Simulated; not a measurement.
# B (R-3m): V_B (site 2), q = −2

How does the lattice of B (R-3m) respond to V_B (site 2) at charge −2, and which states lie at the filling edge? The model is a cell of 96 host atoms with 1 B taken out.

Main program and level: unnamed code; plane-wave PAW DFT, PBEsol; relaxation and single points of a defect supercell at fixed charge in a uniform background.

### Step 1. The structure

The cell holds 95 atoms: 95 B. Its edges and angles: a = 10.057 Å, b = 10.057 Å, c = 10.057 Å, α = 58.0°, β = 58.0°, γ = 58.0°. It derives from B (space group R-3m). Nearest the centre at fractional (0.611, 0.611, 0.315): B58 at 1.77 Å, B35 at 1.77 Å, B74 at 1.79 Å, B29 at 1.79 Å, B52 at 1.79 Å, B80 at 1.99 Å, B79 at 1.99 Å, B36 at 2.67 Å. The cell carries charge −2.

The host's dielectric constants go in as inputs: (10.40, 10.40, 7.74) for the electrons alone, (10.58, 10.58, 7.78) with the ions, from a response run on this crystal (DFPT, PBEsol) at that run's own cell.

The cell's shortest repeat is 9.8 Å.

Spin is on, and the cell's moment is fixed at 1 μB.

### Step 2. Relaxation, PBEsol

Each atom starts 0.05 Å or so off its site in a random direction: a symmetric start keeps its symmetry, and would miss off-centre moves and Jahn–Teller distortions. Forces are taken at one point at (¼, ¼, ¼). The cell holds 2 electrons more than the neutral one, with a uniform background that keeps it neutral on the whole. The electron count is odd, so at least one spin is unpaired; this run locks the moment at 1 μB.

Input file qm2_M1.relax/input.yaml:

```yaml
crystal:
  lattice:
    - [2.43814393, 1.40766305, 4.16643309]
    - [-2.43814393, 1.40766305, 4.16643309]
    - [0.0, -2.8153261, 4.16643309]
  atoms:
    - { symbol: B, position: [0.01061714, 0.65382302, 0.01061714] }
    - { symbol: B, position: [0.01061714, 0.01061714, 0.65382302] }
    - { symbol: B, position: [0.65382302, 0.01061714, 0.01061714] }
    - { symbol: B, position: [0.34617698, 0.98938286, 0.98938286] }
    - { symbol: B, position: [0.98938286, 0.34617698, 0.98938286] }
    - { symbol: B, position: [0.98938286, 0.98938286, 0.34617698] }
    - { symbol: B, position: [0.22158835, 0.62980812, 0.22158835] }
    - { symbol: B, position: [0.22158835, 0.22158835, 0.62980812] }
    - { symbol: B, position: [0.62980812, 0.22158835, 0.22158835] }
    - { symbol: B, position: [0.37019188, 0.77841165, 0.77841165] }
    - { symbol: B, position: [0.77841165, 0.37019188, 0.77841165] }
    - { symbol: B, position: [0.77841165, 0.77841165, 0.37019188] }
  supercell: [2, 2, 2]
  defects: [{ vacancy: 79 }]
total_charge: -2
basis:
  ecutwfc: 420
  xc_grid: 2
hamiltonian:
  xc: pbesol
  pseudopotentials: { kind: paw, paw: { folder: soft_1 }, xc_functional: pbe }
kpoints:
  mp_grid: { grid: [1, 1, 1], shift: [0.25, 0.25, 0.25] }
magnetization:
  spin_polarized: true
  initial_magnetization: 1
  spin_locking: { lock_magnetization: hard }
scf:
  occupations: { method: fixed }
  max_iter: 80
output:
  forces: true
  charged_corrections: { epsilon: [10.4, 10.4, 7.74], static_epsilon: [10.58, 10.58, 7.78] }
relax:
  f_tol: 0.02
  max_steps: 80
  random_displacement: { amplitude: 0.05, seed: 3871 }
checkpoint:
  write: "../qm2_M1.relax.run"
  compress: false
  write_wavefunctions: true
  write_every: 100000
```

Run with:

```bash
dft run input.yaml --threads 4 --pin off --max-ram 7536MiB --backend cpu --events-out ev --progress --plain --runs-dir out
```

Numbers of over 12 decimals in the logs are rounded to 6 here.

The program printed:

```text
[... repeated set-up lines and file paths are left out, and long positions are rounded to six places ...]
Engine: dft, x86_64-unknown-linux-gnu
Pseudopotentials: kind: paw
Pseudopotential: B, paw, valence charge 3, recommended cutoff 420 eV (normal), soft_1/B.paw
Functional definition: PBEsol
  exchange = pbesol_x
  correlation = pbesol_c
Crystal: 95 atoms, lattice volume = 686.379 Å³
Basis set: ecut = 420 eV, 13449 PW (Γ), exchange–correlation on 144×144×144 points (8 copies of the dense FFT grid, shifted against one another)
Bands: 239, of which v1, the nominal top of the filled ones, is band 144 counted from 1 (143 counted from 0)
Symmetry: 1 space group operations
k-points: 1
Non-local potential: B, projectors of the file, l = 0: 2, l = 1: 2, l = 2: 1
PAW form: soft (Blöchl's): semilocal exchange-correlation on the pseudo side does not see the compensation charge
PAW frozen core: B, regenerated for the run's functional, and the local potential with it (the file was generated under x = pbe(κ = 0.804, μ = 0.219515), c = pbe(β = 0.066725))
PAW one-centre angular grid: B, 110 points (default); XC on 64 Gauss nodes
Initial density: superposition of atomic densities (chi_scale 0.1, normalization cell)
Starting moments: Σ|m| = 1 μB on 95 of 95 sites
Initial wavefunctions: pseudopotential atomic-orbital guess
Functional: x = pbesol(κ = 0.804, μ = 0.123457), c = pbesol(β = 0.046)
SCF iter   1: F=—  HF=-14511.297931 eV  |F-HF|=—  |Δ(HF+E_count)|=         —  Δρ=4.73e-2 (↑4.73e-2 ↓4.71e-2)  dr2=9.27e1  dr2_m=3.06e-2  M=1.000 μB ∫|m|=1.001 μB  β_m=0.30  ethr=3.10e-3  ⟨swp⟩=5.0  Hψ=1968  notcnv=0  defer=182
preconditioner: auto → Resta (q_TF=auto, 2.359 Å⁻¹)  ε∞=4.5  [insulator: Δε(μ)=0.579 eV  Ē_g=12.886 eV  n_scr=168 (ndim 8)  ℏωp=24.0 eV  f_vac=0.000  ε∞_Penn≈4.5]
spin=Collinear: Resta preconditioning applied to the charge; magnetization (m = ρ↑ − ρ↓) channel mixes plain (no charge-response kernel on spin).
SCF iter   2: F=—  HF=-14494.205473 eV  |F-HF|=—  |Δ(HF+E_count)|=    1.71e1  Δρ=3.33e-2 (↑3.33e-2 ↓3.32e-2)  dr2=4.41e1  dr2_m=1.83e-2  M=1.000 μB ∫|m|=1.012 μB  β_m=0.64  ethr=3.10e-3  ⟨swp⟩=2.0  Hψ=705  notcnv=0  defer=177
SCF iter   3: F=—  HF=-14478.350983 eV  |F-HF|=—  |Δ(HF+E_count)|=    1.59e1  Δρ=3.98e-3 (↑3.98e-3 ↓3.91e-3)  dr2=6.10e-1  dr2_m=6.48e-4  M=1.000 μB ∫|m|=1.092 μB  β_m=0.76  ethr=3.10e-3  ⟨swp⟩=3.0  Hψ=612  notcnv=0  defer=182
SCF iter   4: F=—  HF=-14478.216950 eV  |F-HF|=—  |Δ(HF+E_count)|=   1.34e-1  Δρ=1.13e-3 (↑1.13e-3 ↓1.13e-3)  dr2=7.04e-2  dr2_m=2.14e-5  M=1.000 μB ∫|m|=1.106 μB  β_m=0.81  ethr=2.12e-4  ⟨swp⟩=2.0  Hψ=703  notcnv=0  defer=187
SCF iter   5: F=—  HF=-14478.221617 eV  |F-HF|=—  |Δ(HF+E_count)|=   4.67e-3  Δρ=4.28e-4 (↑4.04e-4 ↓4.28e-4)  dr2=1.21e-2  dr2_m=1.64e-5  M=1.000 μB ∫|m|=1.111 μB  β_m=0.86  ethr=2.45e-5  ⟨swp⟩=2.0  Hψ=567  notcnv=0  defer=187
SCF iter   6: F=—  HF=-14478.223479 eV  |F-HF|=—  |Δ(HF+E_count)|=   1.86e-3  Δρ=1.40e-4 (↑1.39e-4 ↓1.40e-4)  dr2=1.00e-3  dr2_m=1.27e-6  M=1.000 μB ∫|m|=1.111 μB  β_m=0.93  ethr=4.22e-6  ⟨swp⟩=2.0  Hψ=457  notcnv=0  defer=187
SCF iter   7: F=—  HF=-14478.224017 eV  |F-HF|=—  |Δ(HF+E_count)|=   5.38e-4  Δρ=3.86e-5 (↑3.80e-5 ↓3.86e-5)  dr2=1.05e-4  dr2_m=8.75e-8  M=1.000 μB ∫|m|=1.111 μB  β_m=0.90  ethr=3.48e-7  ⟨swp⟩=2.0  Hψ=511  notcnv=0  defer=176
SCF iter   8: F=-14478.224034 eV  HF=-14478.224036 eV  |F-HF|=1.62e-6  |Δ(HF+E_count)|=   1.88e-5  Δρ=1.16e-5 (↑1.14e-5 ↓1.16e-5)  dr2=7.35e-6  dr2_m=3.71e-9  M=1.000 μB ∫|m|=1.111 μB  ethr=3.48e-9  ⟨swp⟩=2.0  Hψ=1460  notcnv=0
SCF 1 converged in 8 iterations: F = -14478.224034 eV  dr2 = 7.35e-6
  greatest PAW one-centre occupation: 0.560 electrons in one spin orbital (limit 2), on the B atom at site 88 (counted from 0), in its partial waves of l = 0
relax step   1: F+E_penalty+E_count = -14478.22403408 eV  Δ(F+E_penalty+E_count) = +0.000e0 eV  max|allowed force component| = 2.127e0 eV/Å  Δτ_max = 0.0000 Å  (8 SCF iters, dr2 threshold 1.00e-5 eV, accepted)
[... the SCF cycles and remarks between the steps are left out from here to the last step ...]
relax step   2: F+E_penalty+E_count = -14480.44996643 eV  Δ(F+E_penalty+E_count) = -2.226e0 eV  max|allowed force component| = 1.078e0 eV/Å  Δτ_max = 0.0840 Å  (5 SCF iters, dr2 threshold 1.00e-4 eV, accepted)
relax step   3: F+E_penalty+E_count = -14481.18624314 eV  Δ(F+E_penalty+E_count) = -7.363e-1 eV  max|allowed force component| = 1.356e0 eV/Å  Δτ_max = 0.2000 Å  (6 SCF iters, dr2 threshold 7.26e-5 eV, accepted)
relax step   4: F+E_penalty+E_count = -14481.38969583 eV  Δ(F+E_penalty+E_count) = -2.035e-1 eV  max|allowed force component| = 1.927e-1 eV/Å  Δτ_max = 0.0743 Å  (5 SCF iters, dr2 threshold 1.00e-4 eV, accepted)
relax step   5: F+E_penalty+E_count = -14481.40340529 eV  Δ(F+E_penalty+E_count) = -1.371e-2 eV  max|allowed force component| = 6.219e-2 eV/Å  Δτ_max = 0.0132 Å  (6 SCF iters, dr2 threshold 2.32e-6 eV, accepted)
relax step   6: F+E_penalty+E_count = -14481.40609681 eV  Δ(F+E_penalty+E_count) = -2.692e-3 eV  max|allowed force component| = 3.004e-2 eV/Å  Δτ_max = 0.0059 Å  (6 SCF iters, accepted)
SCF iter   1: F=—  HF=-14481.406344 eV  |F-HF|=—  |Δ(HF+E_count)|=         —  Δρ=1.15e-4 (↑1.09e-4 ↓1.15e-4)  dr2=3.85e-4  dr2_m=1.82e-6  M=1.000 μB ∫|m|=1.111 μB  β_m=0.30  ethr=1.22e-6  ⟨swp⟩=4.0  Hψ=893  notcnv=0  defer=187
SCF iter   2: F=—  HF=-14481.406275 eV  |F-HF|=—  |Δ(HF+E_count)|=   6.84e-5  Δρ=7.85e-5 (↑7.43e-5 ↓7.85e-5)  dr2=1.57e-4  dr2_m=9.30e-7  M=1.000 μB ∫|m|=1.111 μB  β_m=0.58  ethr=1.34e-7  ⟨swp⟩=1.0  Hψ=494  notcnv=0  defer=176
SCF iter   3: F=—  HF=-14481.406209 eV  |F-HF|=—  |Δ(HF+E_count)|=   6.62e-5  Δρ=1.01e-5 (↑1.00e-5 ↓1.01e-5)  dr2=2.09e-6  dr2_m=3.70e-8  M=1.000 μB ∫|m|=1.111 μB  β_m=0.66  ethr=5.46e-8  ⟨swp⟩=2.0  Hψ=575  notcnv=0  defer=176
SCF iter   4: F=—  HF=-14481.406409 eV  |F-HF|=—  |Δ(HF+E_count)|=   2.00e-4  Δρ=1.93e-6 (↑1.92e-6 ↓1.93e-6)  dr2=9.77e-8  dr2_m=3.74e-9  M=1.000 μB ∫|m|=1.111 μB  β_m=0.73  ethr=3.48e-11  ⟨swp⟩=3.0  Hψ=1504  notcnv=0
iter 5 did not close the SCF: its close was put off for a magnetic moment that had not settled (scf_convergence_deferred on its scf_iter line)
SCF iter   5: F=-14481.406409 eV  HF=-14481.406409 eV  |F-HF|=8.28e-10  |Δ(HF+E_count)|=   1.30e-9  Δρ=6.26e-7 (↑6.26e-7 ↓6.06e-7)  dr2=8.24e-9  dr2_m=5.00e-10  M=1.000 μB ∫|m|=1.111 μB  β_m=0.86  ethr=3.41e-11  ⟨swp⟩=2.0  Hψ=1026  notcnv=0
SCF iter   6: F=-14481.406409 eV  HF=-14481.406409 eV  |F-HF|=4.44e-10  |Δ(HF+E_count)|=   2.61e-9  Δρ=1.42e-7 (↑1.36e-7 ↓1.42e-7)  dr2=1.10e-9  dr2_m=2.62e-11  M=1.000 μB ∫|m|=1.111 μB  ethr=2.87e-12  ⟨swp⟩=1.0  Hψ=1011  notcnv=0
SCF 7 converged in 6 iterations: F = -14481.406409 eV  dr2 = 1.10e-9
relax step   7: F+E_penalty+E_count = -14481.40640898 eV  Δ(F+E_penalty+E_count) = -3.122e-4 eV  max|allowed force component| = 6.501e-3 eV/Å  Δτ_max = 0.0023 Å  (6 SCF iters, accepted)
NSCF: frozen V_eff on 1 k-points
the band table was solved once a step of the walk had ended and its energy, with any forces and stress, was formed, with the checks that follow a solve (2564 applications of the Hamiltonian). They found nothing against the state; [...]
SCF converged after 6 iterations
Stability checked in part: among states of this total moment the steps that led to this state did not find it unstable. No probe was made; neither looks for a lower state of another moment (fixed_total_moment; see scf.lower_state_search)
Magnetization: 1.0000 μB (144.0000 up, 143.0000 down)
Absolute magnetization: 1.1135 μB (∫|ρ↑−ρ↓|, with the PAW one-centre terms)
Spin contamination: 0.0014 ħ² per cell (⟨S²⟩ above its minimum at these occupations)
Per-site moments (μB) at R_I (Å): [(0.00519391, 0.691113), (-0.00163465, 0.687451), (0.00521421, 0.691038), [... 92 left out ...]
Free energy (F): -14481.406409 eV
Harris-Foulkes:  -14481.406409 eV  (|F-HF|=4.44e-10)
Internal energy: -14481.406409 eV  (E = F + TS)
E sigma→0 (E₀):  -14481.406409 eV
Fermi energy:    9.852703 (↑ 9.852703, ↓ 9.287733) eV
--- Per-component energies (eV) ---
  E_band       = 735.295056
  E_kinetic    = 4817.235907
  E_local      = -2647.943552  (includes V_loc(G=0)·N_el)
  E_nonlocal   = 750.805592
  E_hartree    = 891.520967
  E_xc         = -3144.204210
  E_vxc        = -3717.395189  (∫ρ·V_xc dr)
  E_paw        = -7131.139988  (= ΣΔE_a)
  E_vpaw       = -250.450268  (= ΣTr[D̂ρ^β])
  E_aug_tail   = 0.000647  (compensation charges beyond the density's cutoff)
  E_ewald      = -8019.079310
  E_core_change = 1.397536  (= ΣΔE_core)
  E_smearing   = -0.000000  (= −TS)
  E_closure    = -0.000000  (closes the sum)
  E_deformation_potential = -37.609887  (in the stress; not in F)
  Σ components = -14481.406409   (vs F -14481.406409, Δ=0.00e0)
--- Forces (eV/Å), atoms counted from 1 ---
  atom   1  B      0.00128658     0.00478655    -0.00301581
  atom   2  B     -0.00090254     0.00012649    -0.00122482
  [... 26 atoms left out ...]
  atom  29  B     -0.00087749     0.00222853     0.00025152
  [... 5 atoms left out ...]
  atom  35  B      0.00542306    -0.00041043     0.00115437
  atom  36  B     -0.00010269    -0.00012422    -0.00039888
  [... 2 atoms left out ...]
  atom  39  B     -0.00111949    -0.00525357     0.00432593
  [... 12 atoms left out ...]
  atom  52  B      0.00294915     0.00210728    -0.00078913
  [... 5 atoms left out ...]
  atom  58  B     -0.00430897    -0.00334333     0.00294630
  [... 1 atom left out ...]
  atom  60  B     -0.00028971    -0.00537896     0.00197235
  [... 13 atoms left out ...]
  atom  74  B     -0.00639050     0.00368282    -0.00271542
  [... 4 atoms left out ...]
  atom  79  B     -0.00424704     0.00146382     0.00093531
  atom  80  B      0.00500974     0.00215996     0.00018631
  [... 15 atoms left out ...]
  max |Σ_I F_I| component: 8.91e-6 eV/Å
--- Charged-cell corrections in eV (Makov–Payne, q = -2.000 e, ε = [10.580, 10.580, 7.780]) ---
  F (periodic)     = -14481.406409  (uncorrected; the corrections below are reported, never added to it)
  E_corr1          = +0.980659  (monopole, q²α_M/2ε̄L, of the cell on which ε is isotropic)
  F Makov-Payne    = -14480.425750  (F + E_corr1; no measured alignment; for a localised charge, not one spread in a band: unchecked)
  no potential alignment in this run, which stands beside a crystal: run the host's input off dft write-host-input, and read the two finished runs by dft place-levels (neither reads a slab, a wire or a sheet, whose cell leaves a vacuum)
--- Band table (eV) ---
  k-point 0 ↑: bands = ["-7.2668", "-6.7645", "-6.4752", "-6.4592", [... 231 left out ...] "18.6644", "18.6825", "18.7356", "18.7391"]
  k-point 0 ↓: bands = ["-7.2612", "-6.7370", "-6.4743", "-6.4558", [... 231 left out ...] "18.6808", "18.6958", "18.7518", "18.7541"]
--- Relaxed structure (7 steps of the walk, 7 accepted, 0 SCFs on fresh bases) ---
  F+E_penalty+E_count = -14481.40640898 eV   max|allowed force component| = 6.501e-3 eV/Å
  atoms:
    - { symbol: B, position: [-0.000778, 0.329781, 0.009656] }
    - { symbol: B, position: [0.004932, 0.005838, 0.326116] }
    [... 26 atoms left out ...]
    - { symbol: B, position: [0.490231, 0.669489, 0.502600] }
    [... 5 atoms left out ...]
    - { symbol: B, position: [0.392285, 0.683706, 0.388923] }
    - { symbol: B, position: [0.404022, 0.871097, 0.190572] }
    [... 2 atoms left out ...]
    - { symbol: B, position: [0.326937, 0.505258, 0.504624] }
    [... 12 atoms left out ...]
    - { symbol: B, position: [0.668577, 0.491179, 0.502535] }
    [... 5 atoms left out ...]
    - { symbol: B, position: [0.682936, 0.393003, 0.388874] }
    [... 1 atom left out ...]
    - { symbol: B, position: [0.870237, 0.404952, 0.190483] }
    [... 13 atoms left out ...]
    - { symbol: B, position: [0.503549, 0.504187, 0.328739] }
    [... 4 atoms left out ...]
    - { symbol: B, position: [0.628531, 0.807048, 0.102536] }
    - { symbol: B, position: [0.806211, 0.629441, 0.102479] }
    [... 15 atoms left out ...]
```

The job ended after 42 s (4 threads of AMD EPYC 9B45 (Zen 5), shared host; peak memory 2.1 GiB).

The steps of the relaxation:

```tsv
step	energy less that of the first step (eV)	largest force component (eV/Å)
1	0.0000	2.1269
2	-2.2259	1.0777
3	-2.9622	1.3558
4	-3.1657	0.1927
5	-3.1794	0.0622
6	-3.1821	0.0300
7	-3.1824	0.0065
```

The atoms that moved most (Å, from the sites as typed, ahead of the random displacement, the mean shift of all atoms taken out):

```tsv
atom	dx	dy	dz	length
B60	-0.165	-0.039	0.021	0.171
B36	0.165	-0.040	0.021	0.171
B80	-0.129	0.075	0.016	0.150
B79	0.129	0.075	0.016	0.150
B7	-0.082	-0.055	0.002	0.099
B9	0.082	-0.054	0.002	0.098
B30	0.081	0.002	-0.006	0.081
B54	-0.080	0.002	-0.006	0.081
```

The largest force component ends at 0.0065 eV/Å, within the tolerance of 0.02 eV/Å. The energy fell by 3.18 eV, counted from the randomly displaced start.

Neighbours of the ideal centre at the end:

```tsv
atom	distance (Å)
B58	1.743
B35	1.749
B74	1.800
B52	1.833
B29	1.838
B80	1.995
B79	1.998
B60	2.494
B36	2.502
```

Among the atoms that came to bonding distance: B79–B80 1.73 Å (from 1.99).

### Step 3. Single point

The relaxed structure is kept and the sampling changed to a 2×2×2 shifted mesh. This run also reports how far each state near the gap is spread, and the spin density at the nuclei.

The sampling is now a 2×2×2 shifted mesh.

Input file qm2_M1.point/input.yaml:

```yaml
crystal:
  checkpoint: "../qm2_M1.relax.run"
  host: checkpoint
total_charge: -2
basis:
  ecutwfc: 420
  xc_grid: 2
hamiltonian:
  xc: pbesol
  pseudopotentials: { kind: paw, paw: { folder: soft_1 }, xc_functional: pbe }
kpoints:
  mp_grid: { grid: [2, 2, 2], shift: [0.5, 0.5, 0.5] }
magnetization:
  spin_polarized: true
  initial_magnetization: 1
  spin_locking: { lock_magnetization: hard }
scf:
  occupations: { method: fermi_dirac, width: 0.01 }
  max_iter: 80
output:
  forces: true
  eigenvalues: true
  charged_corrections:
    epsilon: [10.4, 10.4, 7.74]
    static_epsilon: [10.58, 10.58, 7.78]
    defect_position: [0.610794, 0.610794, 0.314904]
  eigenstates: { localisation: true }
  populations: true
  efg: {}
checkpoint:
  read: "../qm2_M1.relax.run"
  write: "../qm2_M1.point.run"
  compress: false
  write_wavefunctions: false
  write_every: 100000
```

The program printed:

```text
Error: inconsistent input (output.charged_corrections.static_epsilon): in a host of one element the moves of its sublattices along the charge's field cancel in the sum by which one of two constants is taken: a run that moves no atom types one constant, with [...]
```

Run time: 0.1 s. Hardware: 4 threads; peak memory 0.095 GiB.

The program refused the input before any cycle.

The program's message: “Error: inconsistent input (output.charged_corrections.static_epsilon): in a host of one element the moves of its sublattices along the charge's field cancel in the sum by which one of two constants is …”

### Step 4. What came out

| Item | Value |
| --- | --- |
| charge | −2 |
| total moment | 1.00 μB, locked in the input |
| energy gained in the first finished relaxation of this state as set up | 3.18 eV, from the randomly displaced start |
| largest displacement from the ideal sites | 0.17 Å |
| atoms nearest to the centre | B 1.74, B 1.75, B 1.80, B 1.83, B 1.84, B 1.99, B 2.00 Å |

**Reading.** At charge −2 the cell relaxes by 3.18 eV from its start (a figure that depends in part on that start) in its first finished relaxation; after the last one (PBEsol) atoms stand up to 0.17 Å from the ideal sites. The energy fell by 3.182 eV from the randomly displaced start; against the sites as typed, B60 ends farthest off, by 0.17 Å, once the mean shift is taken out. The character of the states at the filling edge was not obtained, because no run with that analysis finished for this charge. Keep in mind: one k-point off the zone centre stands for the whole zone; PBEsol makes the gap too small and tends to spread out bound carriers.

[Logs are printed without paths, hosts, clocks, repeated set-up lines and the standing remarks that a program may print on its own settings, such as how far it seeks lower states.]

[Hosts, paths, dates, database ids (printed as entryN), source tags and the programs' standing remarks are cut or masked in the printed files.]

[A defect's name tells the site on which it was built; relaxed atoms can leave that site.]

[For some hosts the program warned that the k-mesh of the response run may be too coarse for force constants and the static dielectric constant; such warnings are not shown here.]
